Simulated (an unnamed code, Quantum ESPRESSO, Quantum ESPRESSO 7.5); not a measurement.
# Work function of Ba(100), 7 layers

Wanted: work functions and the surface dipole of Ba(100), 7 layers at several levels, with their cost.

Method: plane-wave DFT, PBE, GBRV ultrasoft pseudopotentials (cross-check by the unnamed code with PAW datasets), in Quantum ESPRESSO 7.5.

**Measured values to reproduce.**

For Ba (polycrystalline sample, no single face), “Anisotropic work function of elemental crystals” (2019, arxiv:1902.07811) quotes earlier work: work function, loosely compared (polycrystalline sample, no single face) 2.53 eV.

### 1. Set-up

The cell holds 7 atoms: 7 Ba. Its edges and angles: a = 5.020 Å, b = 5.020 Å, c = 31.060 Å, α = 90.0°, β = 90.0°, γ = 90.0°. It derives from Ba. Vacuum lies along c.

### 2. Relaxing the ions

BFGS moves the free atoms until their forces fall under forc_conv_thr; those flagged 0 0 0 are held.

Contents of relax.in:

```
&control
  prefix = 'relax'
  outdir = './out'
  pseudo_dir = './pseudo'
  nstep = 40
  forc_conv_thr = 0.001
  calculation = 'relax'
/
&system
  ibrav = 0
  nat = 7
  ntyp = 1
  ecutwfc = 40
  ecutrho = 200
  occupations = 'smearing'
  smearing = 'mv'
  degauss = 0.02
/
&electrons
  conv_thr = 1e-07
  mixing_beta = 0.4
  electron_maxstep = 120
  mixing_mode = 'local-TF'
/
&ions
/
ATOMIC_SPECIES
  Ba  137.3270  ba_pbe_v1.uspp.F.UPF
CELL_PARAMETERS angstrom
  5.02000000000000 0.00000000000000 0.00000000000000
  0.00000000000000 5.02000000000000 0.00000000000000
  0.00000000000000 0.00000000000000 31.06000000000000
ATOMIC_POSITIONS crystal
  Ba  0.000000000000 0.000000000000 0.257566001288
  Ba  0.500000000000 0.500000000000 0.338377334192
  Ba  0.000000000000 0.000000000000 0.419188667096 0 0 0
  Ba  0.500000000000 0.500000000000 0.500000000000 0 0 0
  Ba  0.000000000000 0.000000000000 0.580811332904 0 0 0
  Ba  0.500000000000 0.500000000000 0.661622665808
  Ba  0.000000000000 0.000000000000 0.742433998712
K_POINTS automatic
  6 6 1 0 0 0
```

Started as:

```sh
> OMP_NUM_THREADS=1 mpirun -n 4 pw.x -nk 2 -in relax.in > relax.out
```

The log of the run:

```text
Program PWSCF v.7.5 starts
[citation notice left out]

     Parallel version (MPI & OpenMP), running on       4 processor cores
     Number of MPI processes:                 4
     Threads/MPI process:                     1

     MPI processes distributed on     1 nodes
[...]
Current dimensions of program PWSCF are:
     Max number of different atomic species (ntypx) = 10
     Max number of k-points (npk) =  40000
     Max angular momentum in pseudopotentials (lmaxx) =  4
     Message from routine setup:
     using ibrav=0 with symmetry is DISCOURAGED, use correct ibrav instead

     K-points division:     npool     =       2
     R & G space division:  proc/nbgrp/npool/nimage =       2
     Subspace diagonalization in iterative solution of the eigenvalue problem:
     a serial algorithm will be used

     Parallelization info
     --------------------
     sticks:   dense  smooth     PW     G-vecs:    dense   smooth      PW
     Min         716     568    166               126130    90112   14008
     Max         717     569    167               126151    90133   14011
     Sum        1433    1137    333               252281   180245   28019

     Using Slab Decomposition

     bravais-lattice index     =            0
     lattice parameter (alat)  =       9.4864  a.u.
     unit-cell volume          =    5282.0862 (a.u.)^3
     number of atoms/cell      =            7
     number of atomic types    =            1
     number of electrons       =        70.00
     number of Kohn-Sham states=           42
     kinetic-energy cutoff     =      40.0000  Ry
     charge density cutoff     =     200.0000  Ry
     scf convergence threshold =      1.0E-07
     mixing beta               =       0.4000
     number of iterations used =            8  local-TF  mixing
     energy convergence thresh.=      1.0E-04
     force convergence thresh. =      1.0E-03
     Exchange-correlation= SLA  PW   PBE  PBE
                           (   1   4   3   4   0   0   0)
     nstep                     =           40

     celldm(1)=   9.486425  celldm(2)=   0.000000  celldm(3)=   0.000000
     celldm(4)=   0.000000  celldm(5)=   0.000000  celldm(6)=   0.000000

     crystal axes: (cart. coord. in units of alat)
               a(1) = (   1.000000   0.000000   0.000000 )
               a(2) = (   0.000000   1.000000   0.000000 )
               a(3) = (   0.000000   0.000000   6.187251 )

     reciprocal axes: (cart. coord. in units 2 pi/alat)
               b(1) = (  1.000000  0.000000  0.000000 )
               b(2) = (  0.000000  1.000000  0.000000 )
               b(3) = (  0.000000  0.000000  0.161623 )

     PseudoPot. # 1 for Ba read from file:
     ./pseudo/ba_pbe_v1.uspp.F.UPF
     Pseudo is Ultrasoft + core correction, Zval = 10.0
     Generated by new atomic code, or converted to UPF format
     Using radial grid of  907 points,  7 beta functions with:
                l(1) =   0
                l(2) =   0
                l(3) =   1
                l(4) =   1
                l(5) =   2
                l(6) =   2
                l(7) =   3
     Q(r) pseudized with  6 coefficients,  rinner =    1.700   1.700   1.700
                                                       1.700   1.700   1.700
                                                       1.700

     atomic species   valence    mass     pseudopotential
     Ba               10.00   137.32700     Ba( 1.00)

     16 Sym. Ops., with inversion, found

   Cartesian axes

     site n.     atom                  positions (alat units)
         1        Ba     tau(   1) = (   0.0000000   0.0000000   1.5936255  )
         2        Ba     tau(   2) = (   0.5000000   0.5000000   2.0936255  )
         3        Ba     tau(   3) = (   0.0000000   0.0000000   2.5936255  )
         4        Ba     tau(   4) = (   0.5000000   0.5000000   3.0936255  )
         5        Ba     tau(   5) = (   0.0000000   0.0000000   3.5936255  )
         6        Ba     tau(   6) = (   0.5000000   0.5000000   4.0936255  )
         7        Ba     tau(   7) = (   0.0000000   0.0000000   4.5936255  )

     number of k points=    10  Marzari-Vanderbilt smearing, width (Ry)=  0.0200
                       cart. coord. in units 2pi/alat
        k(    1) = (   0.0000000   0.0000000   0.0000000), wk =   0.0555556
        k(    2) = (   0.0000000   0.1666667   0.0000000), wk =   0.2222222
        k(    3) = (   0.0000000   0.3333333   0.0000000), wk =   0.2222222
        k(    4) = (   0.0000000  -0.5000000   0.0000000), wk =   0.1111111
        k(    5) = (   0.1666667   0.1666667   0.0000000), wk =   0.2222222
        k(    6) = (   0.1666667   0.3333333   0.0000000), wk =   0.4444444
        k(    7) = (   0.1666667  -0.5000000   0.0000000), wk =   0.2222222
        k(    8) = (   0.3333333   0.3333333   0.0000000), wk =   0.2222222
        k(    9) = (   0.3333333  -0.5000000   0.0000000), wk =   0.2222222
        k(   10) = (  -0.5000000  -0.5000000   0.0000000), wk =   0.0555556

     Dense  grid:   252281 G-vectors     FFT dimensions: (  45,  45, 270)

     Smooth grid:   180245 G-vectors     FFT dimensions: (  40,  40, 240)

     Estimated max dynamical RAM per process >     504.60 MB

     Estimated total dynamical RAM >       1.91 GB

     Check: negative core charge=   -0.000001

     Initial potential from superposition of free atoms

     starting charge      69.8950, renormalised to      70.0000

     negative rho (up, down):  6.641E-01 0.000E+00
     Starting wfcs are   91 randomized atomic wfcs

     total cpu time spent up to now is        3.9 secs

     per-process dynamical memory:   159.0 Mb

     Self-consistent Calculation

     iteration #  1     ecut=    40.00 Ry     beta= 0.40
     Davidson diagonalization with overlap
     ethr =  1.00E-02,  avg # of iterations =  1.8

     negative rho (up, down):  6.492E-01 0.000E+00

     total cpu time spent up to now is        9.2 secs

     total energy              =    -491.91828244 Ry
     estimated scf accuracy    <       1.41179569 Ry

     iteration #  2     ecut=    40.00 Ry     beta= 0.40
[...]
negative rho (up, down):  6.072E-01 0.000E+00

[...]
total energy              =    -491.82686067 Ry
     estimated scf accuracy    <       0.89392694 Ry

     iteration #  3     ecut=    40.00 Ry     beta= 0.40
[...]
negative rho (up, down):  6.256E-01 0.000E+00

[...]
total energy              =    -491.87187382 Ry
     estimated scf accuracy    <       0.09450729 Ry

[...]
number of bfgs steps    =   3
[...]
energy             new  =    -491.8742270229 Ry
[...]
new trust radius        =       0.0120183070 bohr
[...]
!    total energy              =    -491.87435622 Ry
[...]
Total force =     0.006212     Total SCF correction =     0.000070
[...]
number of bfgs steps    =   4
[...]
energy             new  =    -491.8743562176 Ry
[...]
new trust radius        =       0.0180274604 bohr
[...]
!    total energy              =    -491.87452444 Ry
[...]
Total force =     0.005197     Total SCF correction =     0.000094
[...]
number of bfgs steps    =   5
[...]
energy             new  =    -491.8745244433 Ry
[...]
new trust radius        =       0.0270411906 bohr
[...]
!    total energy              =    -491.87471935 Ry
[...]
Total force =     0.003647     Total SCF correction =     0.000039
[...]
number of bfgs steps    =   6
[...]
energy             new  =    -491.8747193490 Ry
[...]
new trust radius        =       0.0405617860 bohr
[...]
!    total energy              =    -491.87488346 Ry
[...]
Total force =     0.001326     Total SCF correction =     0.000066
[...]
number of bfgs steps    =   7
[...]
energy             new  =    -491.8748834582 Ry
[...]
new trust radius        =       0.0229316953 bohr
[...]
Self-consistent Calculation

     iteration #  1     ecut=    40.00 Ry     beta= 0.40
     Davidson diagonalization with overlap
     ethr =  1.00E-06,  avg # of iterations =  4.4

     negative rho (up, down):  6.222E-01 0.000E+00

     total cpu time spent up to now is      525.5 secs

     total energy              =    -491.87490691 Ry
     estimated scf accuracy    <       0.00049986 Ry

[...]
iteration #  8     ecut=    40.00 Ry     beta= 0.40
[...]
negative rho (up, down):  6.222E-01 0.000E+00

[...]
End of self-consistent calculation

          k = 0.0000 0.0000 0.0000 ( 22659 PWs)   bands (ev):

   -27.1921 -27.1921 -26.4836 -26.4593 -26.4420 -26.4159 -26.4110 -12.3820
   -12.3820 -12.2771 -12.2771 -12.2771 -12.2771 -11.7472 -11.7347 -11.7347
   -11.7265 -11.6741 -11.6640 -11.6640 -11.5753 -11.5753 -11.5642 -11.4854
   -11.4854 -11.4702 -11.4474 -11.4474  -0.2384   0.1040   0.6229   1.2365
     1.7872   1.9150   1.9438   2.0358   2.1395   2.5081   2.9747   3.0740
     3.0772   3.6340

          k = 0.0000 0.1667 0.0000 ( 22653 PWs)   bands (ev):

   -27.1914 -27.1914 -26.4788 -26.4560 -26.4415 -26.4179 -26.4144 -12.3817
   -12.3816 -12.2976 -12.2976 -12.2742 -12.2742 -11.7853 -11.7752 -11.7155
   -11.7152 -11.7056 -11.6516 -11.6329 -11.6108 -11.5744 -11.5222 -11.5097
   -11.4961 -11.4675 -11.4653 -11.4470   0.0101   0.3272   0.8032   1.3632
     1.8712   2.0428   2.0911   2.1095   2.2950   2.5878   2.9341   3.1151
     3.1363   3.4526

          k = 0.0000 0.3333 0.0000 ( 22547 PWs)   bands (ev):

   -27.1900 -27.1900 -26.4668 -26.4476 -26.4409 -26.4236 -26.4230 -12.3813
   -12.3812 -12.3375 -12.3375 -12.2685 -12.2685 -11.8387 -11.8313 -11.7528
   -11.7227 -11.6625 -11.6417 -11.6184 -11.6058 -11.5732 -11.5257 -11.5228
   -11.5140 -11.5110 -11.4564 -11.4516   0.6768   0.9071   1.2166   1.5375
     1.8259   2.0361   2.1159   2.4313   2.6214   2.8641   3.0254   3.1863
     3.2953   3.3060

          k = 0.0000-0.5000 0.0000 ( 22480 PWs)   bands (ev):

   -27.1893 -27.1893 -26.4575 -26.4423 -26.4408 -26.4291 -26.4290 -12.3813
   -12.3812 -12.3570 -12.3570 -12.2656 -12.2656 -11.8652 -11.8502 -11.7752
   -11.7353 -11.6564 -11.6009 -11.5986 -11.5890 -11.5849 -11.5575 -11.5572
   -11.5261 -11.4958 -11.4641 -11.4484   1.5061   1.5312   1.5359   1.5383
     1.5487   1.6725   1.6773   2.7367   2.7485   3.0630   3.1068   3.1431
     3.1594   3.1724

          k = 0.1667 0.1667 0.0000 ( 22621 PWs)   bands (ev):

   -27.1907 -27.1907 -26.4746 -26.4530 -26.4410 -26.4195 -26.4171 -12.3802
   -12.3802 -12.2950 -12.2950 -12.2947 -12.2947 -11.7781 -11.7767 -11.7681
   -11.7161 -11.6911 -11.6860 -11.6236 -11.5928 -11.5888 -11.5282 -11.5231
   -11.4937 -11.4792 -11.4584 -11.4500   0.2426   0.5476   1.0000   1.5323
     2.0260   2.1942   2.2234   2.2968   2.3759   2.6142   2.9018   3.0370
     3.1298   3.2777

          k = 0.1667 0.3333 0.0000 ( 22540 PWs)   bands (ev):

   -27.1893 -27.1893 -26.4643 -26.4457 -26.4405 -26.4241 -26.4239 -12.3779
   -12.3779 -12.3349 -12.3349 -12.2893 -12.2893 -11.8208 -11.8180 -11.7735
   -11.7240 -11.7166 -11.6677 -11.6214 -11.5959 -11.5884 -11.5444 -11.5284
   -11.4978 -11.4797 -11.4717 -11.4631   0.8563   1.1130   1.4511   1.7881
     2.0750   2.2294   2.2733   2.5012   2.6017   2.8397   2.9482   3.0495
     3.0856   3.1486

[...]
the Fermi energy is     2.3877 ev

!    total energy              =    -491.87490804 Ry
     estimated scf accuracy    <          6.6E-10 Ry
     smearing contrib. (-TS)   =       0.00075381 Ry
     internal energy E=F+TS    =    -491.87566185 Ry

     The total energy is F=E-TS. E is the sum of the following terms:
     one-electron contribution =   -1375.43202731 Ry
     hartree contribution      =     693.24530149 Ry
     xc contribution           =    -193.06866153 Ry
     ewald contribution        =     383.37972549 Ry

     convergence has been achieved in   8 iterations

     negative rho (up, down):  6.222E-01 0.000E+00

     Forces acting on atoms (cartesian axes, Ry/au):

     atom    1 type  1   force =     0.00000000    0.00000000    0.00014381
     atom    2 type  1   force =     0.00000000    0.00000000    0.00007064
     atom    3 type  1   force =     0.00000000    0.00000000   -0.00100163
     atom    4 type  1   force =     0.00000000    0.00000000    0.00000000
     atom    5 type  1   force =     0.00000000    0.00000000    0.00100163
     atom    6 type  1   force =     0.00000000    0.00000000   -0.00007064
     atom    7 type  1   force =     0.00000000    0.00000000   -0.00014381

     Total force =     0.000227     Total SCF correction =     0.000066
     SCF correction compared to forces is large: reduce conv_thr to get better values
     Energy error            =      2.5E-05 Ry
     Gradient error          =      1.4E-04 Ry/Bohr

     bfgs converged in   9 scf cycles and   8 bfgs steps
     (criteria: energy <  1.0E-04 Ry, force <  1.0E-03 Ry/Bohr)

     End of BFGS Geometry Optimization

     Final energy             =    -491.8749080433 Ry

     File ./out/relax.bfgs deleted, as requested
Begin final coordinates

ATOMIC_POSITIONS (crystal)
Ba               0.0000000000        0.0000000000        0.2562002584
Ba               0.5000000000        0.5000000000        0.3407419350
Ba               0.0000000000        0.0000000000        0.4191886671    0   0   0
Ba               0.5000000000        0.5000000000        0.5000000000    0   0   0
Ba               0.0000000000        0.0000000000        0.5808113329    0   0   0
Ba               0.5000000000        0.5000000000        0.6592580650
Ba               0.0000000000        0.0000000000        0.7437997416
End final coordinates

[...]
=------------------------------------------------------------------------------=
   JOB DONE.
=------------------------------------------------------------------------------=
```

The job ended after 9.5 min (4 MPI ranks of Arm Neoverse V2, shared host; peak memory 2.1 GiB).

Relaxation path:

```csv
step,energy less that of the first step (eV),largest force (eV/Å)
1,0.0000,0.1248
2,-0.0008,0.1193
3,-0.0017,0.1157
4,-0.0030,0.1085
5,-0.0048,0.0978
6,-0.0071,0.0822
7,-0.0097,0.0583
8,-0.0120,0.0224
9,-0.0123,0.0037
```

The atoms that moved most (Å):

```csv
atom,dx,dy,dz,length
Ba6,0.000,0.000,-0.073,0.073
Ba2,0.000,0.000,0.073,0.073
Ba1,0.000,0.000,-0.042,0.042
Ba7,0.000,0.000,0.042,0.042
```

The relaxation lowers the energy by 2 meV an atom. On the free atoms the largest force ends at 0.004 eV/Å.

Numbers from this step:

| Item | Value |
| --- | --- |
| free energy | -6692.2991 eV |
| Fermi energy | 2.388 eV |

(Part 1 of 6 ends here.)

[Logs are printed without paths, hosts, clocks, repeated set-up lines and the standing remarks that a program may print on its own settings, such as how far it seeks lower states.]

[Hosts, paths, dates, database ids (printed as entryN), source tags and the programs' standing remarks are cut or masked in the printed files.]

[Maps of the electrostatic potential energy from the unnamed code leave out the sawtooth potential of an applied field or a dipole correction, so their vacuum need not be flat; planar profiles and work functions include it.]
